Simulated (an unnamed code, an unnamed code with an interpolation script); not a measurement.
# Ge3N4 (Fd-3m): quasiparticle bands by Wannier interpolation, part 2 of 3

G0W0 gives levels on a mesh alone; what do the bands of Ge3N4 (Fd-3m) look like between the points?

unnamed code; LDA, Wannier functions and G0W0, plane waves, PAW. Known limits of the many-body steps: not at the basis limit; no spin-orbit coupling.

So far. Step 2 (LDA bands): The gap is indirect, with the least direct gap 0.008 eV higher. The pressure of -12 GPa says that this functional would shrink the cell; it is kept.

**3. Wannier functions (Ge:4s Ge:4p N:2p) on 8×8×8**

Localised functions give a small Hamiltonian that interpolates between mesh points at no cost.

This step: maximally localised Wannier functions, LDA, plane waves, PAW; PAW set soft_1.

input.yaml reads:

```yaml
crystal:
  lattice:
    - [0.0, 4.15455, 4.15455]
    - [4.15455, 0.0, 4.15455]
    - [4.15455, 4.15455, 0.0]
  atoms:
    - { symbol: Ge, position: [0.625, 0.625, 0.625] }
    - { symbol: Ge, position: [0.125, 0.625, 0.625] }
    - { symbol: Ge, position: [0.625, 0.625, 0.125] }
    - { symbol: Ge, position: [0.625, 0.125, 0.625] }
    - { symbol: Ge, position: [0.0, 0.0, 0.0] }
    - { symbol: Ge, position: [0.25, 0.25, 0.25] }
    - { symbol: "N", position: [0.3832, 0.3832, 0.3832] }
    - { symbol: "N", position: [0.3996, 0.8668, 0.8668] }
    - { symbol: "N", position: [0.3832, 0.3832, 0.8504] }
    - { symbol: "N", position: [0.8668, 0.3996, 0.8668] }
    - { symbol: "N", position: [0.8504, 0.3832, 0.3832] }
    - { symbol: "N", position: [0.8668, 0.8668, 0.8668] }
    - { symbol: "N", position: [0.3832, 0.8504, 0.3832] }
    - { symbol: "N", position: [0.8668, 0.8668, 0.3996] }
kpoints:
  mp_grid: { grid: [4, 4, 4] }
hamiltonian:
  xc: lda
  pseudopotentials: { kind: paw, paw: { folder: soft_1 }, xc_functional: pbe }
scf:
  occupations: { method: fixed }
  n_extra_bands: 76
output:
  wannier:
    kmesh: [8, 8, 8]
    projections:
      - { species: Ge, l: s, shell: 4 }
      - { species: Ge, l: p, shell: 4 }
      - { species: "N", l: p, shell: 2 }
    minimise: true
    write_hr: true
    seedname: w
    conv_tol: 1.0e-06
    max_iter: 20000
    stability_check: false
    disentanglement:
      window: [0.5, 25.32]
      frozen_window: [0.5, 16.09]
      conv_tol: 1.0e-08
```

Command:

```
$ dft run input.yaml --threads 3 --pin off --max-ram 92160MiB --backend cuda --events-out ev --progress --plain --runs-dir out --devices 1 --max-vram 13GiB
```

Numbers of over 12 decimals in the logs are rounded to 6 here.

Log:

```text
[...]
GPUs: using 1 of 1 available (devices: 1).
[...]
GPU FFT provider: cuFFT
GPU libraries: cuBLAS 13.8.2, cuFFT 12.4.0, cuSOLVER 12.3.4
Crystal: 14 atoms, lattice volume = 143.417 Å³
Basis set: ecut = 420 eV, 2741 PW (Γ)
Bands: 138, of which v1, the nominal top of the filled ones, is band 62 counted from 1 (61 counted from 0)
Symmetry: 48 space group operations
[...]
k-points: 8 of 64
[...]
GPU buffer pool allocated for 64000 grid points (all kernels)
[...]
SCF iter   1: F=—  HF=-28291.486298 eV  |F-HF|=—  |Δ(HF+E_count)|=         —  Δρ=1.10e-1  dr2=1.56e1  ethr=3.10e-3  ⟨swp⟩=4.5  Hψ=3750  notcnv=0  defer=564
[...]
SCF iter   9: F=-28286.781080 eV  HF=-28286.781080 eV  |F-HF|=9.90e-9  |Δ(HF+E_count)|=   1.04e-8  Δρ=2.99e-6  dr2=8.20e-9  ethr=8.06e-11  ⟨swp⟩=11.5  Hψ=7164  notcnv=0
SCF 1 converged in 9 iterations: F = -28286.781080 eV  dr2 = 8.20e-9
[...]
NSCF: frozen V_eff on 8 k-points
the band table was solved once the SCF had ended and its energy, with any forces and stress, was formed, with the checks that follow a solve (3771 applications of the Hamiltonian). They found nothing against the state; the energy, forces and stress were not computed again (output.eigenvalues in the input reference)
[...]
the Wannier pass solved 32 of the 512 points of its mesh, and has the states at the others by symmetry: states obtained by the crystal's operations at points that were solved too leave a residual of 3.48e-13 eV (read by the count's bands and the next), within 5.56e-6 eV
SCF converged after 9 iterations
Free energy (F): -28286.781080 eV
[...]
Internal energy: -28286.781080 eV  (E = F + TS)
E sigma→0 (E₀):  -28286.781080 eV
Fermi energy:    11.198781 eV
[...]
--- Band table (eV; the first three rows and the last of 8) ---
  k-point 0: bands = [... 58 lower, 10.8996, 11.1948, 11.1948, 11.1948, 13.0947, 13.1715, 13.1715, 13.1715, ... 72 higher]
  k-point 1: bands = [... 58 lower, 10.6167, 10.9355, 11.1032, 11.1032, 13.7257, 14.1405, 14.1405, 14.5226, ... 72 higher]
  k-point 2: bands = [... 58 lower, 10.5093, 10.6402, 11.1038, 11.1038, 14.6326, 14.7258, 15.7521, 15.7521, ... 72 higher]
  k-point 7: bands = [... 58 lower, 10.0312, 10.0312, 10.7844, 10.7844, 16.1405, 16.1405, 16.6673, 16.6673, ... 72 higher]
Wannier search: line search 1 of at most 20000: gauge-dependent spread (as the search counts it) 18.5278987 Å², largest recent change 8.5e-1 Å² against conv_tol 1.0e-6 Å², 0 stops escaped
```

Run time: 57 s. Hardware: 1 × NVIDIA H100 80GB HBM3 (shared by 6 runs) with 3 threads of AMD EPYC 7R13 (Zen 3), shared host; peak memory 2.7 GiB.

w.win, one line in 2:

```text
! dft wannier90 interface
! states of the run's bands (counted from 1): 1-94
num_wann  = 48
conv_tol = 1e-6
dis_win_min = 0.5
dis_froz_min = 0.5
dis_num_iter = 10000
guiding_centres = true

Ang
                  4.15455                      0.0                  4.15455
end unit_cell_cart
begin atoms_frac
Ge                     0.125                    0.625                    0.625
Ge                     0.625                    0.125                    0.625
Ge                      0.25                     0.25                     0.25
N                     0.3996                   0.8668                   0.8668
N                     0.8668                   0.3996                   0.8668
N                     0.8668                   0.8668                   0.8668
N                     0.8668                   0.8668                   0.3996
```

This step gave:

```
gauge-invariant spread     : 65.97 Å²
diagonal spread            : 0.007169 Å²
off-diagonal spread        : 16.96 Å²
total spread               : 82.94 Å²
least projectability       : 0.1242
localisation steps         : 83
disentanglement steps      : 246
r.m.s. interpolation error : 2.63e-4 eV
r.m.s. error near the gap  : 3.65e-4 eV
```

Near the gap the model misses directly solved bands by 0.4 meV r.m.s. and by 3 meV at most in the window tested. This tests the starting bands, not the corrections carried with them.

Wannier functions, by row, the first 40 of 48 rows:

```
function  x (Å)  y (Å)  z (Å)  spread (Å²)  nearest atom  distance (Å)
       1  5.193  5.193  5.193          1.9           Ge1             0
       2  5.193  3.116  3.116          1.9           Ge2             0
       3  3.116  3.116  5.193          1.9           Ge3             0
       4  3.116  5.193  3.116          1.9           Ge4             0
       5      0      0      0        1.889           Ge5             0
       6  2.077  2.077  2.077        1.889           Ge6             0
       7  5.193  5.193  5.193        2.557           Ge1             0
       8  5.193  5.193  5.193        2.557           Ge1             0
       9  5.193  5.193  5.193        2.557           Ge1             0
      10  5.193  3.116  3.116        2.557           Ge2             0
      11  5.193  3.116  3.116        2.557           Ge2             0
      12  5.193  3.116  3.116        2.557           Ge2             0
      13  3.116  3.116  5.193        2.557           Ge3             0
      14  3.116  3.116  5.193        2.557           Ge3             0
      15  3.116  3.116  5.193        2.557           Ge3             0
      16  3.116  5.193  3.116        2.557           Ge4             0
      17  3.116  5.193  3.116        2.557           Ge4             0
      18  3.116  5.193  3.116        2.557           Ge4             0
      19      0      0      0        2.822           Ge5             0
      20      0      0      0        2.822           Ge5             0
      21      0      0      0        2.822           Ge5             0
      22  2.077  2.077  2.077        2.822           Ge6             0
      23  2.077  2.077  2.077        2.822           Ge6             0
      24  2.077  2.077  2.077        2.822           Ge6             0
      25  3.186  3.186  3.143        0.998            N7         0.041
      26  3.143  3.186  3.186        0.998            N7         0.041
      27  3.186  3.143  3.186        0.998            N7         0.041
      28    7.2  5.263   5.22        0.998            N8         0.041
      29  7.243  5.263  5.263        0.998            N8         0.041
      30    7.2   5.22  5.263        0.998            N8         0.041
      31  5.123  5.123  3.143        0.998            N9         0.041
      32  5.166  5.123  3.186        0.998            N9         0.041
      33  5.123  5.166  3.186        0.998            N9         0.041
      34  5.263    7.2   5.22        0.998           N10         0.041
      35   5.22    7.2  5.263        0.998           N10         0.041
      36  5.263  7.243  5.263        0.998           N10         0.041
      37  3.186  5.123  5.166        0.998           N11         0.041
      38  3.143  5.123  5.123        0.998           N11         0.041
      39  3.186  5.166  5.123        0.998           N11         0.041
      40    7.2    7.2  7.243        0.998           N12         0.041
```

Frozen up to 4.89 eV; above it the model need not follow the bands. The electronic bands at the labelled points (eV, zero at the valence-band top):

```
    point  band 59  band 60  band 61  band 62  band 63  band 64  band 65  band 66
        Γ    -0.30    -0.01    -0.01    -0.01     1.89     1.97     1.97     1.97
  halfway    -0.73    -0.73    -0.22    -0.07     2.83     3.47     3.47     3.54
        X    -0.97    -0.97    -0.16    -0.16     4.60     4.60     5.32     5.32
  halfway    -1.19    -1.03    -0.30    -0.12     4.64     4.69     5.28     5.36
        U    -1.46    -1.14    -0.59    -0.05     4.61     4.69     5.33     5.43
jump to K    -1.46    -1.14    -0.59    -0.05     4.61     4.69     5.33     5.43
  halfway    -0.64    -0.63    -0.37    -0.04     3.03     3.21     3.41     3.80
        Γ    -0.30    -0.01    -0.01    -0.01     1.89     1.97     1.97     1.97
  halfway    -0.59    -0.27    -0.10    -0.10     2.52     2.94     2.94     3.32
        L    -0.69    -0.56    -0.10    -0.10     3.43     3.52     4.55     4.55
  halfway    -1.16    -0.83    -0.40    -0.14     4.18     4.19     4.84     5.08
        W    -1.17    -1.17    -0.42    -0.42     4.94     4.94     5.46     5.46
  halfway    -1.25    -1.25    -0.26    -0.26     4.75     4.75     5.33     5.33
        X    -0.97    -0.97    -0.16    -0.16     4.60     4.60     5.32     5.32
```

The same for Kohn-Sham, solved directly:

```
point  band 59  band 60  band 61  band 62  band 63  band 64  band 65  band 66
    Γ    -0.30    -0.01    -0.01    -0.01     1.89     1.97     1.97     1.97
    X    -0.97    -0.97    -0.16    -0.16     4.60     4.60     5.32     5.32
    U    -1.46    -1.14    -0.59    -0.05     4.61     4.69     5.32     5.40
    K    -1.46    -1.14    -0.59    -0.05     4.61     4.69     5.32     5.40
    Γ    -0.30    -0.01    -0.01    -0.01     1.89     1.97     1.97     1.97
    L    -0.69    -0.56    -0.10    -0.10     3.43     3.52     4.55     4.55
    W    -1.17    -1.17    -0.42    -0.42     4.94     4.94     5.46     5.46
    X    -0.97    -0.97    -0.16    -0.16     4.60     4.60     5.32     5.32
```

**4. G0W0 at every point of the mesh: 4×4×4 mesh, 598 empty bands, screening to 150 eV, PAW set soft_1 files**

Now the one-shot GW correction: screening in the RPA, then the self-energy of the levels asked for.

This step: G0W0 on LDA, plane waves, PAW; PAW set soft_1.

input.yaml, the sections that differ from step 3:

```yaml
scf:
  occupations: { method: fixed }
gw:
  n_empty_bands: 598
  ecut_chi: 150.0
  qp_bands: [v24, c5]
  screening: { model: contour_deformation }
# crystal, kpoints, hamiltonian: as in step 3
# output: removed
```

Log:

```text
GPUs: using 1 of 1 available (devices: 1).
[...]
GPU FFT provider: cuFFT
GPU libraries: cuBLAS 13.8.2, cuFFT 12.4.0, cuSOLVER 12.3.4
Crystal: 14 atoms, lattice volume = 143.417 Å³
Basis set: ecut = 420 eV, 2741 PW (Γ)
Bands: 76, of which v1, the nominal top of the filled ones, is band 62 counted from 1 (61 counted from 0)
Symmetry: 48 space group operations
[...]
k-points: 8 of 64
[...]
GPU buffer pool allocated for 64000 grid points (all kernels)
[...]
SCF iter   1: F=—  HF=-28291.489211 eV  |F-HF|=—  |Δ(HF+E_count)|=         —  Δρ=1.10e-1  dr2=1.56e1  ethr=3.10e-3  ⟨swp⟩=4.8  Hψ=2009  notcnv=0  defer=86
[...]
SCF iter   9: F=-28286.781080 eV  HF=-28286.781080 eV  |F-HF|=4.15e-10  |Δ(HF+E_count)|=   5.73e-7  Δρ=4.60e-6  dr2=1.87e-8  ethr=8.06e-11  ⟨swp⟩=2.0  Hψ=1836  notcnv=0
SCF 1 converged in 9 iterations: F = -28286.781080 eV  dr2 = 1.87e-8
[...]
G₀W₀ screening: q 1/8
[... further progress lines ...]
[...]
SCF converged after 9 iterations
Free energy (F): -28286.781080 eV
[...]
Internal energy: -28286.781080 eV  (E = F + TS)
E sigma→0 (E₀):  -28286.781080 eV
Fermi energy:    11.198780 eV
[...]
--- Band table (eV; the first three rows and the last of 8) ---
  k-point 0: bands = [... 58 lower, 10.8996, 11.1948, 11.1948, 11.1948, 13.0947, 13.1715, 13.1715, 13.1715, ... 10 higher]
  k-point 1: bands = [... 58 lower, 10.6167, 10.9355, 11.1032, 11.1032, 13.7257, 14.1405, 14.1405, 14.5226, ... 10 higher]
  k-point 2: bands = [... 58 lower, 10.5093, 10.6402, 11.1038, 11.1038, 14.6326, 14.7258, 15.7521, 15.7521, ... 10 higher]
  k-point 7: bands = [... 58 lower, 10.0312, 10.0312, 10.7844, 10.7844, 16.1405, 16.1405, 16.6673, 16.6673, ... 10 higher]
--- G₀W₀: contour deformation, 7 samples at zero and on the imaginary axis and 4 off it, 64 q-points, 598 empty bands' worth ---
  eigenvalues of the whole cell's RPA ε∞ on this k-mesh (on a slab, of 1 + 4πα/V) = 7.1897, 7.1897, 7.1897; static W/v taken at q = 0 is 0.139088
    ik  band        ε_KS         Σx   Σc(E_QP)       V_xc       Z   E_QP_lin       E_QP  E_QP is
     0    39      0.6457   -22.0300     5.2530   -16.1995  0.7480     0.0630     0.0682  root
     0    40      1.6638   -21.6010     5.0055   -16.0716  0.7414     1.1358     1.1399  root
     0    41      2.4349   -21.9244     5.2081   -16.1273  0.7622     1.8464     1.8460  root
     0    42      2.4349   -21.9244     5.2081   -16.1273  0.7622     1.8464     1.8460  root
     0    43      2.4349   -21.9244     5.2081   -16.1273  0.7622     1.8464     1.8460  root
     0    44      4.7691   -20.4960     4.7494   -15.2082  0.7391     4.2266     4.2308  root
     0    45      4.7691   -20.4960     4.7494   -15.2082  0.7391     4.2266     4.2308  root
     0    46      7.1344   -21.2203     3.5423   -17.2171  0.7483     6.6704     6.6735  root
     0    47      7.1344   -21.2203     3.5423   -17.2171  0.7483     6.6704     6.6735  root
     0    48      7.1344   -21.2203     3.5423   -17.2171  0.7483     6.6704     6.6735  root
     0    49      8.7277   -21.0827     3.5557   -17.0789  0.7499     8.2759     8.2796  root
     0    50      8.7277   -21.0827     3.5557   -17.0789  0.7499     8.2759     8.2796  root
     0    51      8.7277   -21.0827     3.5557   -17.0789  0.7499     8.2759     8.2796  root
     0    52      9.5980   -21.9758     2.6988   -18.9245  0.7733     9.2441     9.2455  root
[...]
7    63     16.1405   -12.8982    -5.0504   -19.0466  0.7749    17.2548    17.2384  root
     7    64     16.1405   -12.8982    -5.0504   -19.0466  0.7749    17.2548    17.2384  root
     7    65     16.6673   -13.1500    -5.0238   -19.2948  0.7834    17.8039    17.7883  root
     7    66     16.6673   -13.1500    -5.0238   -19.2948  0.7834    17.8039    17.7883  root
     7    67     16.7162   -11.9851    -5.1364   -18.1711  0.7778    17.7814    17.7658  root
```

It took 86 s on 1 × NVIDIA H100 80GB HBM3 (shared by 6 runs) with 3 threads; peak memory 1.8 GiB; 2.2 min of CPU time.

This step gave:

```
bands summed                                 : 660
RPA ε∞ on this mesh (eigenvalues)            : 7.190, 7.190, 7.190
plane waves in the screening matrix          : 609
q-points in the mesh                         : 64
G0W0 gap on the mesh                         : 2.960 eV
k of the valence top                         : 0, 0.25, -0.25
k of the conduction bottom                   : 0, 0, 0
starting gap on the mesh                     : 1.896 eV
Z at the valence top                         : 0.7678
Z at the conduction bottom                   : 0.8137
least direct G0W0 gap on the computed points : 2.992 eV
```

The gap on the mesh goes from 1.90 eV to 2.96 eV, a correction of +1.06 eV, though a band edge has moved to another state.

(Part 2 of 3 ends here.)

[Paths, hosts, dates, memory and timing lines, banners, echoed tables and standing remarks are left out of the program output.]

[Logs are printed without paths, hosts, clocks, repeated set-up lines and the standing remarks that a program may print on its own settings, such as how far it seeks lower states.]

[Runs of the session that timed out or met a known fault of the program may be left out.]

[Hosts, paths, dates, database ids (printed as entryN), source tags and the programs' standing remarks are cut or masked in the printed files.]
